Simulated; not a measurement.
## Where Ni_Al puts its levels in the gap of Al2O3 (R-3c)

Charge states of Ni_Al in Al2O3 (R-3c), set against the band edges. Model: a cell of 80 host atoms with 1 Al taken out and 1 Ni put in.

Main program and level: unnamed code; place-levels on PBEsol runs: charge-transition levels and formation energies with image-charge correction and potential alignment at the atomic sites; PAW set soft_1.

The experiments to compare with:

For Al2O3, alpha (corundum) (high-purity reference sample), “Multi-petahertz electron interference in Cr:Al2O3 solid-state material” (2018, pmc:5906618) quotes earlier work: band gap (optical band gap of host from absorption) 8.7 eV [literature value quoted for a high-purity sample; optical absorption edge, temperature …].

Report form: the programs' logs are mostly left out.

### 1. Set-up

The cell holds 80 atoms: 31 Al, 1 Ni and 48 O. Cell: a = 10.278 Å, b = 10.278 Å, c = 10.278 Å, α = 55.3°, β = 55.3°, γ = 55.3°. It derives from Al2O3 (space group R-3c). Nearest the centre at fractional (0.426, 0.426, 0.426): Ni2 at 0.00 Å, O49 at 1.86 Å, O20 at 1.86 Å, O26 at 1.86 Å, O47 at 1.97 Å, O25 at 1.97 Å, O18 at 1.97 Å, Al1 at 2.66 Å.

Known beforehand: the electronic dielectric constant, (3.29, 3.29, 3.26), and the static one, (9.66, 9.66, 11.75), from a response run on this crystal (DFPT, PBEsol) at that run's own cell.

The cell's shortest repeat is 9.5 Å.

### 2. What was run first

A transition level is the Fermi level at which two charge states cost the same, so each charge needs its own total energy, at its own relaxed structure.

Random displacements of about 0.05 Å break the site symmetry at the start, so that the relaxation can reach a distorted minimum if there is one. Forces are taken at one point at (¼, ¼, ¼). The cell holds 2 electrons more than the neutral one, with a uniform background that keeps it neutral on the whole. The electron count is odd, so at least one spin is unpaired; this run locks the moment at 1 μB.

The sampling was tested on the host first: at the k-points planned (1x1x1 shifted 0.25 0.25 0.25) its energy lies 0.004 eV an atom from the dense-mesh value, under the bound of 0.02 eV set for this test; that bounds the host's error, not the defect's.

One of the inputs; charge, spin and start change from state to state.

Contents of qm2_M1.relax/input.yaml:

```yaml
crystal:
  lattice:
    - [4.77330533, 2.75586912, 8.67524507]
    - [-4.77330533, 2.75586912, 8.67524507]
    - [0.0, -5.51173823, 8.67524507]
  atoms:
    - { symbol: Al, position: [0.3239766, 0.3239766, 0.3239766] }
    - { symbol: Ni, position: [0.4260234, 0.4260234, 0.4260234], spin: 1.0 }
[... 8 atom lines left out ...]
    - { symbol: Al, position: [0.3239766, 0.3239766, 0.8239766] }
[... 4 atom lines left out ...]
    - { symbol: O, position: [0.47208415, 0.125, 0.77791585] }
[... 1 atom line left out ...]
    - { symbol: O, position: [0.375, 0.22208415, 0.52791585] }
[... 1 atom line left out ...]
    - { symbol: O, position: [0.27791585, 0.47208415, 0.625] }
    - { symbol: Al, position: [0.3239766, 0.8239766, 0.3239766] }
[... 3 atom lines left out ...]
    - { symbol: O, position: [0.22208415, 0.52791585, 0.375] }
    - { symbol: O, position: [0.47208415, 0.625, 0.27791585] }
[... 2 atom lines left out ...]
    - { symbol: O, position: [0.125, 0.77791585, 0.47208415] }
[... 3 atom lines left out ...]
    - { symbol: Al, position: [0.0739766, 0.5739766, 0.5739766] }
[... 4 atom lines left out ...]
    - { symbol: O, position: [0.375, 0.72208415, 0.52791585] }
[... 2 atom lines left out ...]
    - { symbol: Al, position: [0.8239766, 0.3239766, 0.3239766] }
[... 5 atom lines left out ...]
    - { symbol: O, position: [0.52791585, 0.375, 0.22208415] }
[... 1 atom line left out ...]
    - { symbol: O, position: [0.625, 0.27791585, 0.47208415] }
    - { symbol: O, position: [0.77791585, 0.47208415, 0.125] }
[... 2 atom lines left out ...]
    - { symbol: Al, position: [0.5739766, 0.0739766, 0.5739766] }
[... 3 atom lines left out ...]
    - { symbol: O, position: [0.52791585, 0.375, 0.72208415] }
[... 5 atom lines left out ...]
    - { symbol: Al, position: [0.5739766, 0.5739766, 0.0739766] }
[... 1 atom line left out ...]
    - { symbol: O, position: [0.72208415, 0.52791585, 0.375] }
[... 14 atom lines left out ...]
    - { symbol: O, position: [0.77791585, 0.97208415, 0.625] }
  host:
    repeats: [2, 2, 2]
    atoms:
      - { symbol: Al, position: [0.6479532, 0.6479532, 0.6479532] }
      - { symbol: Al, position: [0.8520468, 0.8520468, 0.8520468] }
      # ... 8 more atoms of the perfect host
total_charge: -2
basis:
  ecutwfc: 420
  xc_grid: 2
hamiltonian:
  xc: pbesol
  pseudopotentials: { kind: paw, paw: { folder: soft_1 }, xc_functional: pbe }
kpoints:
  mp_grid: { grid: [1, 1, 1], shift: [0.25, 0.25, 0.25] }
magnetization:
  spin_polarized: true
  initial_magnetization: 1
  spin_locking: { lock_magnetization: hard }
scf:
  occupations: { method: fixed }
  max_iter: 80
output:
  forces: true
  charged_corrections:
    epsilon: [3.29, 3.29, 3.26]
    static_epsilon: [9.66, 9.66, 11.75]
    defect_position: [0.426023, 0.426023, 0.426023]
relax:
  f_tol: 0.02
  max_steps: 80
  random_displacement: { amplitude: 0.05, seed: 1788 }
checkpoint:
  write: "../qm2_M1.relax.run"
  compress: false
  write_wavefunctions: true
  write_every: 100000
```

On the command line:

```
$ dft run input.yaml --threads 4 --pin off --max-ram 15073MiB --backend cpu --events-out ev --progress --plain --runs-dir out
```

Defect states can disperse in a cell of this size, so the energy is taken again at a 2×2×2 shifted mesh, on the relaxed structure.

The run of this state that the levels use, under PBEsol:

Contents of qm2_M1.point/input.yaml:

```yaml
crystal:
  checkpoint: "../qm2_M1.relax.run"
  host: checkpoint
total_charge: -2
basis:
  ecutwfc: 420
  xc_grid: 2
hamiltonian:
  xc: pbesol
  pseudopotentials: { kind: paw, paw: { folder: soft_1 }, xc_functional: pbe }
kpoints:
  mp_grid: { grid: [2, 2, 2], shift: [0.5, 0.5, 0.5] }
magnetization:
  spin_polarized: true
  initial_magnetization: 1
  spin_locking: { lock_magnetization: hard }
scf:
  occupations: { method: fermi_dirac, width: 0.01 }
  max_iter: 80
output:
  forces: true
  eigenvalues: true
  charged_corrections:
    epsilon: [3.29, 3.29, 3.26]
    static_epsilon: [9.66, 9.66, 11.75]
    defect_position: [0.426023, 0.426023, 0.426023]
  eigenstates: { localisation: true }
  populations: true
  efg: {}
checkpoint:
  read: "../qm2_M1.relax.run"
  write: "../qm2_M1.point.run"
  compress: false
  write_wavefunctions: false
  write_every: 100000
```

Relaxations under PBEsol at one point at (¼, ¼, ¼); times on 4 threads of Arm Neoverse V1, shared host:

```
charge  moment (μB)  occupations    outcome  steps  largest displacement against the far atoms (Å)     time
    −2            1        fixed  converged     11                                            0.33  7.5 min
    −1            0        fixed  converged      6                                            0.12    2 min
    −1            2        fixed  converged      5                                            0.12  1.9 min
     0            1        fixed  converged      9                                            0.08  3.5 min
     0            3        fixed  converged      5                                            0.07  2.1 min
    +1            0        fixed  converged      5                                            0.11     63 s
    +1            4        fixed  converged     11                                            0.06  5.1 min
    +1            2        fixed  converged     12                                            0.07  5.8 min
```

Single points under PBEsol at a 2×2×2 shifted mesh; times on 4 threads of Arm Neoverse V1, shared host:

```
charge  moment (μB)  occupations    outcome     time
    −2            1  fermi-dirac  converged  3.1 min
    −1            0  fermi-dirac  converged  1.8 min
    −1            2  fermi-dirac  converged  2.8 min
     0            1  fermi-dirac  converged  2.7 min
     0            3  fermi-dirac  converged  2.8 min
    +1            0  fermi-dirac  converged     71 s
    +1            4  fermi-dirac  converged  4.1 min
    +1            2  fermi-dirac  converged    3 min
```

Distances (Å) from Ni2 to the nearest atoms after relaxation with PBEsol:

```
charge  moment (μB)      1.      2.      3.      4.      5.      6.
    −2            1  O 1.94  O 1.95  O 1.96  O 2.24  O 2.40  O 2.40
    −1            0  O 1.97  O 1.97  O 1.97  O 2.08  O 2.08  O 2.08
    −1            2  O 1.97  O 1.97  O 1.97  O 2.07  O 2.07  O 2.07
     0            1  O 1.87  O 1.90  O 1.95  O 1.96  O 2.00  O 2.01
     0            3  O 1.90  O 1.90  O 1.90  O 2.06  O 2.06  O 2.06
    +1            0  O 1.89  O 1.89  O 1.89  O 1.90  O 1.90  O 1.90
    +1            4  O 1.85  O 1.86  O 1.88  O 2.06  O 2.07  O 2.07
    +1            2  O 1.87  O 1.88  O 1.91  O 1.91  O 1.99  O 2.01
```

### 3. Levels against the band edges, PBEsol

A charged cell interacts with its images and the background, and its potential has another zero than the host's. place-levels removes the first by a point-charge model, screened by the static dielectric constant since the ions have relaxed around the charge, and the second by comparing potentials at atoms far from the defect.

The host is a run of the defect-free crystal in the same cutoffs, grids and k-points, so that basis and sampling errors cancel in part in the differences. The host is run in a cell of 10 atoms on a matching mesh. Its band edges are searched through the zone by a band path, so the gap is smaller than, or equal to, that on the mesh. Chemical potentials are energies per atom of Al (fcc) and Ni (fcc), run with the same functional and cutoff.

Contents of levels.point.yaml:

```yaml
host:
  run: host.point.run
states: [qm2_M1.point.run, qm1.point.run, qm1_M2.point.run, q0_M1.point.run, q0_M3.point.run, qp1.point.run, qp1_M4.point.run, qp1_M2.point.run]
geometry_from:
  qm2_M1.point.run: qm2_M1.relax.run
  qm1.point.run: qm1.relax.run
  qm1_M2.point.run: qm1_M2.relax.run
  q0_M1.point.run: q0_M1.relax.run
  q0_M3.point.run: q0_M3.relax.run
  qp1.point.run: qp1.relax.run
  qp1_M4.point.run: qp1_M4.relax.run
  qp1_M2.point.run: qp1_M2.relax.run
  host.point.run: host.relax.run
chemical_potentials:
  Al:
    energy: -524.554572
    dataset: <sha256 of the dataset>
  Ni:
    energy: -5804.977605
    dataset: "<sha256 of the dataset>"
epsilon: [3.29, 3.29, 3.26]
static_epsilon: [9.66, 9.66, 11.75]
vertical:
  - { from: qm2_M1.point.run, to: qm2_M1.point_neutral.run }
  - { from: qm1.point.run, to: qm1.point_neutral.run }
  - { from: qm1_M2.point.run, to: qm1_M2.point_neutral.run }
  - { from: qp1.point.run, to: qp1.point_neutral.run }
  - { from: qp1_M4.point.run, to: qp1_M4.point_neutral.run }
  - { from: qp1_M2.point.run, to: qp1_M2.point_neutral.run }
```

On the command line:

```
$ dft place-levels levels.point.yaml -- --threads 4 --pin off --max-ram 15073MiB
```

The job ended after 1.1 s (4 threads of Arm Neoverse V1, shared host).

Levels between the charges placed, in eV above the valence top:

```
        gap (eV)  (+1/0)  (0/−1)  (−1/−2)
PBEsol      6.04    1.36    2.15     5.57
```

Corrections by state:

```
charge  moment (μB)  image terms and alignment (eV)  band filling (eV)                                ε used  over the lowest of its charge, as the program ranks them, band filling apart (eV)
    +1          0.0                           0.321                  -  principal values (9.66, 9.66, 11.75)                                                                              0.000
     0          1.0                           0.000                  -                                     -                                                                              0.000
    −1          2.0                           0.126                  -  principal values (9.66, 9.66, 11.75)                                                                              0.000
    −2          1.0                           0.746                  -  principal values (9.66, 9.66, 11.75)                                                                              0.000
    +1          2.0                           0.307                  -  principal values (9.66, 9.66, 11.75)                                                                              1.224
    +1          4.0                           0.297                  -  principal values (9.66, 9.66, 11.75)                                                                              2.030
     0          3.0                           0.000                  -                                     -                                                                              0.718
    −1          0.0                           0.132                  -  principal values (9.66, 9.66, 11.75)                                                                              1.039
```

The charged structures listed were also run neutral, and place-levels reads from each pair, by the potential or the spins, how wide the charge is by which they differ; that can be the carrier of either run.

```
charge  rms radius (Å)  spread where it is widest against the cell (Å)  wide from (Å)  reading
    +1             2.3                                            1.31           1.36   narrow
    −1             2.3                                            1.33           1.36   narrow
    −2             2.2                                            1.32           1.36   narrow
```

The neutral runs of these pairs need not share the spin of the lowest neutral state, and very wide values only mean spread over the cell.

From the program's caveats on the states, each cut to its opening words:

- charge −2 (1 μB): it parts from the run that its charge is read beside by 2 carriers, of which the mean alone is read, by its potential at epsilon [3.29, 3.29, 3.26], taken for [...]
- charge −2 (1 μB): its displacements don't fall off away from the defect: farther atoms stand 0.014 Å off the host's places
- charge +1 (2 μB), +1 (4 μB): it parts from the run at its places by a charge that spreads by about 1.5 Å along one vector (1.4 Å or more is wide), by its potential at epsilon [3.29, 3.29, [...]
- charge +1 (2 μB): its moments are held at its close (magnetization.spin_locking), by a field of 0.391 eV a Bohr magneton, and its energy and levels are of the state that this [...]
- charge +1 (4 μB): its moments are held at its close (magnetization.spin_locking), by a field of 0.255 eV a Bohr magneton, and its energy and levels are of the state that this [...]
- charge 0 (3 μB): its moments are held at its close (magnetization.spin_locking), by a field of 0.152 eV a Bohr magneton, and its energy and levels are of the state that this [...]

The host's formation energy from the elements is -3.093 eV per atom; it sets how far the chemical potentials can move.

Limit set by the element alone; other compounds of these elements are not counted. Chemical potentials from the elements' reference states: Al 0.00 eV, O -5.15 eV, Ni 0.00 eV. Formation energy by charge state (Al-rich; gap 6.04 eV):

```
charge  at valence top (eV)  at conduction bottom (eV)  correction included (eV)
    +1                 4.96                      11.00                      0.32
     0                 6.32                       6.32                      0.00
    −1                 8.47                       2.43                      0.13
    −2                14.03                       1.96                      0.75
```

```json
{"Fermi level (eV)": "0.00", "lowest formation energy (eV)": "4.96"}
{"Fermi level (eV)": "0.55", "lowest formation energy (eV)": "5.51"}
{"Fermi level (eV)": "1.10", "lowest formation energy (eV)": "6.06"}
{"Fermi level (eV)": "1.65", "lowest formation energy (eV)": "6.32"}
{"Fermi level (eV)": "2.19", "lowest formation energy (eV)": "6.27"}
{"Fermi level (eV)": "2.74", "lowest formation energy (eV)": "5.72"}
{"Fermi level (eV)": "3.30", "lowest formation energy (eV)": "5.17"}
{"Fermi level (eV)": "3.84", "lowest formation energy (eV)": "4.62"}
{"Fermi level (eV)": "4.39", "lowest formation energy (eV)": "4.07"}
{"Fermi level (eV)": "4.94", "lowest formation energy (eV)": "3.53"}
{"Fermi level (eV)": "5.49", "lowest formation energy (eV)": "2.98"}
{"Fermi level (eV)": "6.04", "lowest formation energy (eV)": "1.96"}
```

Limit set by the element alone; other compounds of these elements are not counted. Chemical potentials from the elements' reference states: O 0.00 eV, Al -7.73 eV, Ni 0.00 eV. Formation energies (O-rich), with the Fermi level at the valence top and at the conduction bottom (gap 6.04 eV):

```
charge  at valence top (eV)  at conduction bottom (eV)  correction included (eV)
    +1                -2.77                       3.26                      0.32
     0                -1.41                      -1.41                      0.00
    −1                 0.73                      -5.30                      0.13
    −2                 6.30                      -5.78                      0.75
```

```csv
Fermi level (eV),lowest formation energy (eV)
0.00,-2.77
0.55,-2.23
1.10,-1.68
1.65,-1.41
2.19,-1.46
2.74,-2.01
3.30,-2.56
3.84,-3.11
4.39,-3.66
4.94,-4.21
5.49,-4.75
6.04,-5.78
```

### 4. The same at the relaxations' own k-points

The relaxations' own energies give the levels at their sampling, for comparison.

Contents of levels.relax_mesh.yaml:

```yaml
host:
  run: host.relax.run
states: [qm2_M1.relax.run, qm1.relax.run, qm1_M2.relax.run, q0_M1.relax.run, q0_M3.relax.run, qp1.relax.run, qp1_M4.relax.run, qp1_M2.relax.run]
chemical_potentials:
  Al:
    energy: -524.554572
    dataset: <sha256 of the dataset>
  Ni:
    energy: -5804.977605
    dataset: "<sha256 of the dataset>"
```

On the command line:

```
$ dft place-levels levels.relax_mesh.yaml -- --threads 4 --pin off --max-ram 15073MiB
```

The job ended after 0.28 s (4 threads).

Levels between neighbouring charges, in eV above the valence top:

```
                        gap (eV)  (+1/0)  (0/−1)  (−1/−2)
one point at (¼, ¼, ¼)      6.04    1.37    2.16     5.56
  a 2×2×2 shifted mesh      6.04    1.36    2.15     5.57
```

Going from one point at (¼, ¼, ¼) to a 2×2×2 shifted mesh moves the levels that carry no band-filling term by up to 0.01 eV and formation energies against the elements by up to 0.03 eV.

### 5. Results

| Property | Result |
| --- | --- |
| gap of the host | 6.04 eV (PBEsol) |
| level (plus 1/0) | 1.36 eV above the valence top |
| level (0/minus 1) | 2.15 eV above the valence top |
| level (minus 1/minus 2) | 5.57 eV above the valence top |
| lowest of the charges placed, just above the valence top (0.02 eV) | +1 |
| lowest of the charges placed, just below the conduction bottom (0.02 eV) | −2 |
| lowest formation energy at mid-gap of the charges run, Al-rich | 5.45 eV |
| lowest formation energy at mid-gap of the charges run, O-rich | -2.28 eV |

In words: Of the charges placed (−2, −1, 0 and +1), the lowest changes at 1.36 eV (+1/0), 2.15 eV (0/−1) and 5.57 eV (−1/−2) above the valence top, in a gap of 6.04 eV. (−1/−2) lies nearer to a band edge than the share of the finite-size correction in it (0.62 eV), and that correction holds for a localised charge alone. Charges above +1 and below −2 were not placed, so these runs say nothing of levels that involve them. States placed: +1 at 0 μB, 2 μB and 4 μB; 0 at 1 μB and 3 μB; −1 at 2 μB and 0 μB; −2 at 1 μB. Other spin states or structures, where not listed, weren't placed. Ni is taken at its element; compounds, which aren't counted here, bound the chemical potentials and would shift these formation energies. The lowest formation energy (O-rich) is negative across the gap, so the defect would form by itself: these chemical potentials lie beyond what competing compounds allow, or the host is unstable against it. Going from one point at (¼, ¼, ¼) to a 2×2×2 shifted mesh moves the levels that carry no band-filling term by up to 0.01 eV and formation energies against the elements by up to 0.03 eV. What this leaves open: PBEsol makes the gap too small and tends to spread out bound carriers; where a gas molecule sets a chemical potential or the host's formation energy, its binding is uncorrected; force components of up to 0.15 eV/Å remain in a run at the final settings.

Computed beside measured:

```
                                                                                                 quantity  measured           PBEsol
band gap (least gap of the host; the measured gap is an optical one, which needn't be the least gap) (eV)       8.7  6.04 (-2.66 eV)
```

Measured values from pmc:5906618 (2018).

How well it matches: The band gap is off by -2.66 eV: a clear miss. Local and semilocal functionals usually give gaps below the measured ones. An optical gap can lie under the band gap by the exciton's binding. Zero-point and thermal motion shift the measured gap.

[Logs are printed without paths, hosts, clocks, repeated set-up lines and the standing remarks that a program may print on its own settings, such as how far it seeks lower states.]

[Hosts, paths, dates, database ids (printed as entryN), source tags and the programs' standing remarks are cut or masked in the printed files.]

[Where a table of states has a column of steps, it counts the stored structures, which are thinned; the runs took as many ionic steps or more.]

[A defect's name tells the site on which it was built; relaxed atoms can leave that site.]

[For some hosts the program warned that the k-mesh of the response run may be too coarse for force constants and the static dielectric constant; such warnings are not shown here.]
